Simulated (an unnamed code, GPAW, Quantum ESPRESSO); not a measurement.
# The valence band of ZrB2 as photoemission sees it, part 8 of 9

Wanted: projected DOS of ZrB2, weighted into photoemission and X-ray emission spectra, at several levels of theory.

What experiments report for this system:
- Band energy, hole-like band below the Fermi level, seen at M in the kz~0 plane; assigned by the authors to kz-broadened projection of the bulk band along H-L-H (at L): 2.5 eV (ARPES; Fe-flux-grown single crystal cleaved in situ along (001); 20 K; Seen at M in the kz~0 plane but assigned to kz-broadened projection of the H-L-H bulk band; compare with calculation at L, not M.). “Experimental observation of bulk nodal lines and electronic surface states in ZrB2”, 2018, arxiv:1805.00827.

unnamed code, Quantum ESPRESSO 7.5 and GPAW 26.7.0; DFT, PBE, plane-wave PAW, default files, scalar-relativistic (the session's first sound run).

So far. Step 5 (The same cell in Quantum ESPRESSO): The run ends at a pressure of 0.57 GPa. Step 8 (Quantum ESPRESSO: bands): Of the bands kept, 2 cross the Fermi level on this path.

### Step 10. GPAW with atomic orbitals

This step: DFT, PBE, PAW datasets of GPAW, numerical atomic orbitals (LCAO), scalar-relativistic (GPAW 26.7.0).

An atomic-orbital basis pays off in large cells; this run shows what it costs in accuracy.

run.py

```python
import json
import numpy as np
from ase import Atoms
from ase.parallel import paropen
from gpaw import GPAW, PW, FermiDirac, Mixer, MixerDif, setup_paths

atoms = Atoms(['Zr', 'B', 'B'],
              cell=[[3.17, 0.0, 0.0], [-1.585, 2.745301, 0.0], [0.0, 0.0, 3.533]],
              scaled_positions=[[0.0, 0.0, 0.0], [0.666667, 0.333333, 0.5], [0.333333, 0.666667, 0.5]],
              pbc=(True, True, True))
params = dict(mode='lcao',
              xc='PBE',
              kpts={'size': (12, 12, 10), 'gamma': True},
              occupations=FermiDirac(0.05),
              nbands=-10,
              maxiter=200,
              txt='gs.txt',
              basis='dzp',
              h=0.2)
atoms.calc = calc = GPAW(**params)
atoms.get_potential_energy()
ef = calc.get_fermi_level()
nk, ns = len(calc.get_ibz_k_points()), calc.get_number_of_spins()
out = dict(free=atoms.get_potential_energy(force_consistent=True), ef=ef, nel=calc.get_number_of_electrons(), cell=atoms.cell[:], frac=atoms.get_scaled_positions(wrap=False),
           eig=[[calc.get_eigenvalues(k, s) for k in range(nk)] for s in range(ns)], forces=atoms.get_forces(apply_constraint=False))
dense = calc.fixed_density(kpts={'size': (18, 18, 14), 'gamma': True}, txt='dos.txt')
out['eig_dense'] = [[dense.get_eigenvalues(k, s) for k in range(len(dense.get_ibz_k_points()))] for s in range(ns)]
dos = dense.dos(shift_fermi_level=False)
e = ef + np.arange(-28, 12, 0.05)
out['e'], out['dos'] = e - ef, dos.raw_dos(e, width=0.1)
kpts = [[0.0, 0.0, 0.0], [0.05, 0.0, 0.0], [0.1, 0.0, 0.0], [0.15, 0.0, 0.0], ..., [0.333333, 0.333333, 0.0]]  # list cut here
bands = calc.fixed_density(kpts=kpts, symmetry='off', txt='bands.txt')
out['band_e'] = [[bands.get_eigenvalues(k, s) for k in range(len(kpts))] for s in range(ns)]
with paropen('out.json', 'w') as f:
    json.dump(out, f, default=lambda a: a.tolist())
```

Command:

```console
> OMP_NUM_THREADS=1 mpirun -n 4 gpaw python run.py > run.log
```

Numbers of over 12 decimals in the logs are rounded to 6 here.

What it wrote:

```text
__  _  _
 | _ |_)|_||  |
 |__||  | ||/\| - 26.7.0

units:  Angstrom and eV
cores:  4
OpenMP: True

Versions:

Paths:

Git-hashes:

OMP_NUM_THREADS: 1

Environment variables:
  GPAW_CPUPY:          False
  GPAW_DEBUG:          False
  GPAW_MPI_BACKEND:    cgpaw
  GPAW_MPI_OPTIONS:    None
  GPAW_NO_C_EXTENSION: False
  GPAW_NO_GPU_MPI:     False
  GPAW_TRACE:          False
  GPAW_USE_GPUS:       False

Input parameters:
  mode=LCAO(),
  basis={'default': 'dzp'},
  h=0.2,
  kpts=MonkhorstPack(size=(12, 12, 10), gamma=True),
  maxiter=200,
  nbands=-10,
  occupations=Occupations(name='fermi-dirac', width=0.05, fixmagmom=False),
  xc=XC(name='PBE')

         B  B

       Zr

Atoms  # Å, Bohr magnetons
|   | symbol |         x |        y |        z |    initial magnetic moments |
|---|--------|-----------|----------|----------|-----------------------------|
| 0 |     Zr |  0.000000 | 0.000000 | 0.000000 | ( 0.0000,  0.0000,  0.0000) |
| 1 |      B |  1.585002 | 0.915099 | 1.766500 | ( 0.0000,  0.0000,  0.0000) |
| 2 |      B | -0.000002 | 1.830202 | 1.766500 | ( 0.0000,  0.0000,  0.0000) |

Unit cell  # Å
| periodic |         x |        y |        z |  lengths |     angles |
|----------|-----------|----------|----------|----------|------------|
|      yes |  3.170000 | 0.000000 | 0.000000 | 3.170000 |  90.000000 |
|      yes | -1.585000 | 2.745301 | 0.000000 | 3.170000 |  90.000000 |
|      yes |  0.000000 | 0.000000 | 3.533000 | 3.533000 | 119.999996 |

Number of symmetries: 4
Symmetry operations  # r_c * U_cc + t_c -> r_c
|   | kind |            matrix            |
|---|------|------------------------------|
| 0 |  E   |  1, 0, 0,  0, 1, 0,  0, 0, 1 |
| 1 |  σ   |  1, 0, 0,  0, 1, 0,  0, 0,-1 |
| 2 |  C2  | -1, 0, 0,  0,-1, 0,  0, 0, 1 |
| 3 |  i   | -1, 0, 0,  0,-1, 0,  0, 0,-1 |

BZ-sampling:
  Number of BZ points: 1440
  Number of IBZ points: 444

  Monkhorst-Pack size: [12, 12, 10]
  Monkhorst-Pack shift: [0.041667, 0.041667, 0.05]

K-points  # in reciprocal-cell coordinates
|     |                                coordinates |     weight |
|-----|--------------------------------------------|------------|
|   0 | ( -0.00000000,  -0.00000000,   0.00000000) | 0.00069444 |
|   1 | ( -0.00000000,  -0.00000000,   0.10000000) | 0.00138889 |
|   2 | ( -0.00000000,  -0.00000000,   0.20000000) | 0.00138889 |
|   3 | ( -0.00000000,  -0.00000000,   0.30000000) | 0.00138889 |
|   4 | ( -0.00000000,  -0.00000000,   0.40000000) | 0.00138889 |
|   5 | ( -0.00000000,  -0.00000000,   0.50000000) | 0.00069444 |
|   6 | ( -0.00000000,   0.08333333,   0.00000000) | 0.00138889 |
|   7 | ( -0.00000000,   0.08333333,   0.10000000) | 0.00277778 |
|   8 | ( -0.00000000,   0.08333333,   0.20000000) | 0.00277778 |
|   9 | ( -0.00000000,   0.08333333,   0.30000000) | 0.00277778 |
| ... |                                            |            |
| 443 | (  0.50000000,   0.50000000,   0.50000000) | 0.00069444 |

basis functions: 55
Spin-components: 1 (collinear spins)
Bands:           19
Projectors:      16
Spin-degeneracy: 2
Datatype:        <class 'complex'>

  Storage: CPU
  Wave functions: 7_423_680 bytes (1_855_920 per core)

Parallelization:
  kpt:    4
  domain: 1
  band:   1

Density:
  Valence electrons: 18.0
  Components: 1
  Grid points: [12 12 16]
  Charge: 0.0  # |e|

Potential:
  Grid points: [12 12 16]

species:
  Zr:
    name:    Zirconium
    Z:       40.0
    valence: 12
    core:    28
    charge:  0.0  # [|e|]
    file:    Zr.PBE.gz
    compensation charges:
      type: gauss
      rc: 0.40  # [Å]
      lmax: 2
    cutoffs:
      filter: 2.39  # [Å]
      core: 1.59  # [Å]
    projectors
    | kind |    occ | energy [eV] | rcut [Å] |
    |------|--------|-------------|----------|
    |   4s |  2.000 |     -54.478 |    1.323 |
    |   5s |  2.000 |      -4.438 |    1.323 |
    |   4p |  6.000 |     -32.467 |    1.334 |
    |   5p |  0.000 |      -1.470 |    1.334 |
    |   4d |  2.000 |      -3.600 |    1.244 |
    |    d |        |      23.611 |    1.244 |

    LCAO basis set for Zr:
      Name: dzp
      File: Zr.dzp.basis.gz
      Number of radial functions: 11
      Number of spherical harmonics: 29
        l=0, rc=3.8594 Bohr: 4s-sz confined orbital
        l=0, rc=10.2031 Bohr: 5s-sz confined orbital
        l=1, rc=4.4531 Bohr: 4p-sz confined orbital
        l=1, rc=13.3594 Bohr: 5p-sz confined orbital
        l=2, rc=7.9062 Bohr: 4d-sz confined orbital
        l=0, rc=2.2969 Bohr: 4s-dz split-valence wave
        l=0, rc=6.2344 Bohr: 5s-dz split-valence wave
        l=1, rc=2.7344 Bohr: 4p-dz split-valence wave
        l=1, rc=8.3594 Bohr: 5p-dz split-valence wave
        l=2, rc=4.6250 Bohr: 4d-dz split-valence wave
        l=1, rc=10.2031 Bohr: p-type Gaussian polarization
      Number of RI-basis functions 0

  B:
    name:    Boron
    Z:       5.0
    valence: 3
    core:    2
    charge:  0.0  # [|e|]
    file:    B.PBE.gz
    compensation charges:
      type: gauss
      rc: 0.20  # [Å]
      lmax: 2
    cutoffs:
      filter: 1.14  # [Å]
      core: 1.38  # [Å]
    projectors
    | kind |    occ | energy [eV] | rcut [Å] |
    |------|--------|-------------|----------|
    |   2s |  2.000 |      -9.443 |    0.635 |
    |   2p |  1.000 |      -3.606 |    0.635 |
    |    s |        |      17.768 |    0.635 |
    |    p |        |      23.605 |    0.635 |
    |    d |        |       0.000 |    0.635 |

    LCAO basis set for B:
      Name: dzp
      File: B.dzp.basis.gz
      Number of radial functions: 5
      Number of spherical harmonics: 13
        l=0, rc=6.6719 Bohr: 2s-sz confined orbital
        l=1, rc=8.2188 Bohr: 2p-sz confined orbital
        l=0, rc=3.7500 Bohr: 2s-dz split-valence wave
        l=1, rc=4.6094 Bohr: 2p-dz split-valence wave
        l=2, rc=8.2188 Bohr: d-type Gaussian polarization
      Number of RI-basis functions 0

Reference energy: -99232.550370  # eV

eigensolver:
  <gpaw.new.lcao.eigensolver.LCAOEigensolver object at 0x47e427d1df40>
density mixing:
  MSR1-Mixer
  Pratt-step length: 0.05
  Maximum mixing coefficient: 0.75
  Old densities: 10
  SVD Regularization: 0.005
  Good broyden scale: 1.0
  Trust region scale: 1.0
  Backstep threshold: 4.0
  History deletion threshold: 6.0
  Fourier metric: weight=20.0, sigma=0.015

occupation numbers:
  Fermi-Dirac:
    width: 0.0500  # eV

FastPoissonSolver using
    Stencil: 8*3+1=25 point O(h^6) finite-difference Laplacian
    FFT axes: [np.int64(0), np.int64(1), np.int64(2)]
    FST axes: []

xc functional:
  name: PBE with 2 nearest neighbor stencil
[...]
|      yes |  3.170000 | 0.000000 | 0.000000 | 3.170000 |  90.000000 |
|      yes | -1.585000 | 2.745301 | 0.000000 | 3.170000 |  90.000000 |
|      yes |  0.000000 | 0.000000 | 3.533000 | 3.533000 | 119.999996 |

Number of symmetries: 4
Symmetry operations  # r_c * U_cc + t_c -> r_c
|   | kind |            matrix            |
|---|------|------------------------------|
| 0 |  E   |  1, 0, 0,  0, 1, 0,  0, 0, 1 |
| 1 |  σ   |  1, 0, 0,  0, 1, 0,  0, 0,-1 |
| 2 |  C2  | -1, 0, 0,  0,-1, 0,  0, 0, 1 |
| 3 |  i   | -1, 0, 0,  0,-1, 0,  0, 0,-1 |

BZ-sampling:
  Number of BZ points: 1440
  Number of IBZ points: 444

  Monkhorst-Pack size: [12, 12, 10]
  Monkhorst-Pack shift: [0.041667, 0.041667, 0.05]

K-points  # in reciprocal-cell coordinates
|     |                                coordinates |     weight |
|-----|--------------------------------------------|------------|
|   0 | ( -0.00000000,  -0.00000000,   0.00000000) | 0.00069444 |
|   1 | ( -0.00000000,  -0.00000000,   0.10000000) | 0.00138889 |
|   2 | ( -0.00000000,  -0.00000000,   0.20000000) | 0.00138889 |
|   3 | ( -0.00000000,  -0.00000000,   0.30000000) | 0.00138889 |
|   4 | ( -0.00000000,  -0.00000000,   0.40000000) | 0.00138889 |
|   5 | ( -0.00000000,  -0.00000000,   0.50000000) | 0.00069444 |
|   6 | ( -0.00000000,   0.08333333,   0.00000000) | 0.00138889 |
|   7 | ( -0.00000000,   0.08333333,   0.10000000) | 0.00277778 |
|   8 | ( -0.00000000,   0.08333333,   0.20000000) | 0.00277778 |
|   9 | ( -0.00000000,   0.08333333,   0.30000000) | 0.00277778 |
| ... |                                            |            |
| 443 | (  0.50000000,   0.50000000,   0.50000000) | 0.00069444 |

basis functions: 55
Spin-components: 1 (collinear spins)
Bands:           19
Projectors:      16
Spin-degeneracy: 2
Datatype:        <class 'complex'>

  Storage: CPU
  Wave functions: 7_423_680 bytes (1_855_920 per core)

Parallelization:
  kpt:    4
  domain: 1
  band:   1

Density:
  Valence electrons: 18.0
  Components: 1
  Grid points: [12 12 16]
  Charge: 0.0  # |e|

Potential:
  Grid points: [12 12 16]

species:
  Zr:
    name:    Zirconium
    Z:       40.0
    valence: 12
    core:    28
    charge:  0.0  # [|e|]
    file:    Zr.PBE.gz
    compensation charges:
      type: gauss
      rc: 0.40  # [Å]
      lmax: 2
    cutoffs:
      filter: 2.39  # [Å]
      core: 1.59  # [Å]
    projectors
    | kind |    occ | energy [eV] | rcut [Å] |
    |------|--------|-------------|----------|
    |   4s |  2.000 |     -54.478 |    1.323 |
    |   5s |  2.000 |      -4.438 |    1.323 |
    |   4p |  6.000 |     -32.467 |    1.334 |
    |   5p |  0.000 |      -1.470 |    1.334 |
    |   4d |  2.000 |      -3.600 |    1.244 |
    |    d |        |      23.611 |    1.244 |

    LCAO basis set for Zr:
      Name: dzp
      File: Zr.dzp.basis.gz
      Number of radial functions: 11
      Number of spherical harmonics: 29
        l=0, rc=3.8594 Bohr: 4s-sz confined orbital
        l=0, rc=10.2031 Bohr: 5s-sz confined orbital
        l=1, rc=4.4531 Bohr: 4p-sz confined orbital
        l=1, rc=13.3594 Bohr: 5p-sz confined orbital
        l=2, rc=7.9062 Bohr: 4d-sz confined orbital
        l=0, rc=2.2969 Bohr: 4s-dz split-valence wave
        l=0, rc=6.2344 Bohr: 5s-dz split-valence wave
        l=1, rc=2.7344 Bohr: 4p-dz split-valence wave
        l=1, rc=8.3594 Bohr: 5p-dz split-valence wave
        l=2, rc=4.6250 Bohr: 4d-dz split-valence wave
        l=1, rc=10.2031 Bohr: p-type Gaussian polarization
      Number of RI-basis functions 0

  B:
    name:    Boron
    Z:       5.0
    valence: 3
    core:    2
    charge:  0.0  # [|e|]
    file:    B.PBE.gz
    compensation charges:
      type: gauss
      rc: 0.20  # [Å]
      lmax: 2
    cutoffs:
      filter: 1.14  # [Å]
      core: 1.38  # [Å]
    projectors
    | kind |    occ | energy [eV] | rcut [Å] |
    |------|--------|-------------|----------|
    |   2s |  2.000 |      -9.443 |    0.635 |
    |   2p |  1.000 |      -3.606 |    0.635 |
    |    s |        |      17.768 |    0.635 |
    |    p |        |      23.605 |    0.635 |
    |    d |        |       0.000 |    0.635 |

    LCAO basis set for B:
      Name: dzp
      File: B.dzp.basis.gz
      Number of radial functions: 5
      Number of spherical harmonics: 13
        l=0, rc=6.6719 Bohr: 2s-sz confined orbital
        l=1, rc=8.2188 Bohr: 2p-sz confined orbital
        l=0, rc=3.7500 Bohr: 2s-dz split-valence wave
        l=1, rc=4.6094 Bohr: 2p-dz split-valence wave
        l=2, rc=8.2188 Bohr: d-type Gaussian polarization
      Number of RI-basis functions 0

Reference energy: -99232.550370  # eV

eigensolver:
  <gpaw.new.lcao.eigensolver.LCAOEigensolver object at 0x47e427c3bad0>
density mixing:
  MSR1-Mixer
  Pratt-step length: 0.05
  Maximum mixing coefficient: 0.75
  Old densities: 10
  SVD Regularization: 0.005
  Good broyden scale: 1.0
  Trust region scale: 1.0
  Backstep threshold: 4.0
  History deletion threshold: 6.0
  Fourier metric: weight=20.0, sigma=0.015

occupation numbers:
  Fermi-Dirac:
    width: 0.0500  # eV

FastPoissonSolver using
    Stencil: 8*3+1=25 point O(h^6) finite-difference Laplacian
    FFT axes: [np.int64(0), np.int64(1), np.int64(2)]
    FST axes: []

xc functional:
  name: PBE with 2 nearest neighbor stencil
interpolation: tri-quintic # 5. degree polynomial

convergence criteria:
- Maximum [total energy] change in last 3 cyles: 0.0005 eV / valence electron
- Maximum integral of absolute [dens]ity change: 0.0001 electrons / valence electron
- Maximum integral of absolute [eigenst]ate change: 4e-08 eV^2 / valence electron
maximum number of iterations: 200

SCF iterations
|iter     |      energy | eigst |  dens |
|---------|-------------|-------|-------|
|iter:   1|  -24.037572 |      c|       |
|iter:   2|  -23.821654 |      c| -1.05 |
|iter:   3|  -23.193945 |      c| -1.11 |
|iter:   4|  -23.196926 |      c| -1.82 |
|iter:   5|  -23.199601c|      c| -2.13 |
|iter:   6|  -23.199613c|      c| -2.99 |
|iter:   7|  -23.199612c|      c| -3.96 |
|iter:   8|  -23.199612c|      c| -4.76c|

Converged in 8 steps
Energy contributions relative to reference atoms: (reference = -99232.550370)

Energy contributions:
  Kinetic:          21.495393
  Coulomb:         -19.742712
  Zero:              0.184371
  External:          0.000000
  Xc:              -25.135341
  Entropy:          -0.002645
  Spinorbit:         0.000000
  ----------------------------
  Free energy:     -23.200935
  Extrapolated:    -23.199612

dipole moment: (-5.769364, -9.992833, -12.860039)  # |e|*Ang

Fermi level: 12.096
Eigenvalues  # (at kpt = [-0.000, -0.000, 0.000])
| band index |      eig [eV] | occ [0-2] |
|------------|---------------|-----------|
|          0 |       -36.692 |     2.000 |
|          1 |       -14.905 |     2.000 |
|          2 |       -14.344 |     2.000 |
|          3 |       -14.342 |     2.000 |
|          4 |        -0.753 |     2.000 |
|          5 |         9.362 |     2.000 |
|          6 |         9.366 |     2.000 |
|          7 |         9.396 |     2.000 |
|          8 |         9.655 |     2.000 |
|          9 |        15.371 |     0.000 |
|         10 |        15.374 |     0.000 |
|         11 |        16.170 |     0.000 |
|         12 |        16.170 |     0.000 |
|         13 |        17.292 |     0.000 |
|         14 |        17.299 |     0.000 |
|         15 |        17.663 |     0.000 |
|         16 |        19.856 |     0.000 |
|        ... |               |           |
|         18 |        30.753 |     0.000 |

No gap
No difference between direct/indirect transitions

Forces  # eV/Ang
|        x |        y |       z |
|----------|----------|---------|
|  0.00000 |  0.00000 | 0.00000 |  # Zr   0
| -0.00424 |  0.00245 | 0.00000 |  # B    1
|  0.00424 | -0.00245 | 0.00000 |  # B    2

```

Numbers from this step:

```yaml
free_energy: -23.20 eV
fermi_energy: 12.10 eV
dos_at_the_fermi_level: 0.383 states/eV/cell
```

Electronic bands along the path, in eV, zero at the Fermi level; # counts the bands kept:

```
    point     #2     #3     #4     #5     #6    #7    #8    #9
        Γ  -2.73  -2.73  -2.70  -2.44   3.28  3.28  4.07  4.08
  halfway  -5.27  -3.37  -2.83  -2.12   2.12  2.69  3.42  3.60
        M  -8.61  -4.00  -3.13  -2.79   2.19  2.21  4.80  4.90
  halfway  -8.43  -5.17  -3.63  -0.79  -0.63  3.06  4.33  5.62
        K  -7.88  -7.01  -2.55  -2.55   1.50  1.50  3.05  8.46
  halfway  -5.51  -3.88  -3.45  -1.21   1.30  1.39  4.16  5.56
        Γ  -2.73  -2.73  -2.70  -2.44   3.28  3.28  4.07  4.08
  halfway  -5.31  -2.13  -2.13  -0.01   1.20  1.20  2.56  2.56
        A  -7.08  -0.98  -0.98   0.22   0.22  0.66  0.66  1.71
  halfway  -5.51  -4.82  -3.63  -1.67   2.34  2.59  2.71  4.09
        L  -7.09  -4.71  -4.24  -2.12   3.62  4.19  5.16  6.12
  halfway  -7.64  -4.90  -3.65  -2.38   3.75  5.18  5.51  6.13
        H  -8.81  -5.04  -2.80  -2.80   3.94  5.93  5.93  6.47
  halfway  -5.39  -5.03  -4.07  -2.06   2.43  3.30  3.53  4.38
        A  -7.08  -0.98  -0.98   0.22   0.22  0.66  0.66  1.71
jump to L  -7.09  -4.71  -4.24  -2.12   3.62  4.19  5.16  6.12
  halfway  -8.26  -4.05  -3.10  -2.96   1.55  4.09  4.97  6.23
        M  -8.61  -4.00  -3.13  -2.79   2.19  2.21  4.80  4.90
jump to H  -8.81  -5.04  -2.80  -2.80   3.94  5.93  5.93  6.47
  halfway  -8.38  -6.12  -2.73  -2.73   3.38  3.38  3.51  7.43
        K  -7.88  -7.01  -2.55  -2.55   1.50  1.50  3.05  8.46
```

The DOS has structure finer than the step of the table below, so its rows give means over 0.5 eV, whole bins alone (the curve runs from -13.9 to 7.95 eV). Peaks (eV: height): -4.65: 1.41, -3.35: 2.62, -2.65: 1.97, 2.45: 1.41, 3.25: 1.86, 4.35: 2.10, 6.35: 1.88.

DOS against E, zero at the Fermi level; means over each step:

E (eV), DOS (states/eV/cell) and a bar:
```
    -13.5       0.00 
    -13.0       0.01 
    -12.5       0.12 ##
    -12.0       0.21 ###
    -11.5       0.33 ####
    -11.0       0.55 #######
    -10.5       0.77 ##########
    -10.0       0.87 ###########
     -9.5       0.64 ########
     -9.0       0.39 #####
     -8.5       0.30 ####
     -8.0       0.56 #######
     -7.5       0.67 #########
     -7.0       0.58 #######
     -6.5       0.53 #######
     -6.0       0.65 ########
     -5.5       0.81 ###########
     -5.0       1.15 ###############
     -4.5       1.22 ################
     -4.0       1.44 ###################
     -3.5       2.32 ##############################
     -3.0       1.56 ####################
     -2.5       1.74 ######################
     -2.0       1.09 ##############
     -1.5       0.74 ##########
     -1.0       0.43 ######
     -0.5       0.25 ###
      0.0       0.30 ####
      0.5       0.53 #######
      1.0       0.79 ##########
      1.5       1.19 ###############
      2.0       1.19 ###############
      2.5       1.27 ################
      3.0       1.36 ##################
      3.5       1.58 ####################
      4.0       1.79 #######################
      4.5       1.93 #########################
      5.0       1.64 #####################
      5.5       1.08 ##############
      6.0       1.67 ######################
      6.5       1.70 ######################
      7.0       1.53 ####################
      7.5       1.46 ###################
```

(Part 8 of 9 ends here.)

[Logs are printed without paths, hosts, clocks, repeated set-up lines and the standing remarks that a program may print on its own settings, such as how far it seeks lower states.]

[Hosts, paths, dates, database ids (printed as entryN), source tags and the programs' standing remarks are cut or masked in the printed files.]

[Maps of the electrostatic potential energy from the unnamed code leave out the sawtooth potential of an applied field or a dipole correction, so their vacuum need not be flat; work functions include it.]

[Peak lists hold at most the 14 tallest peaks of each spectrum; further lines can be left out.]
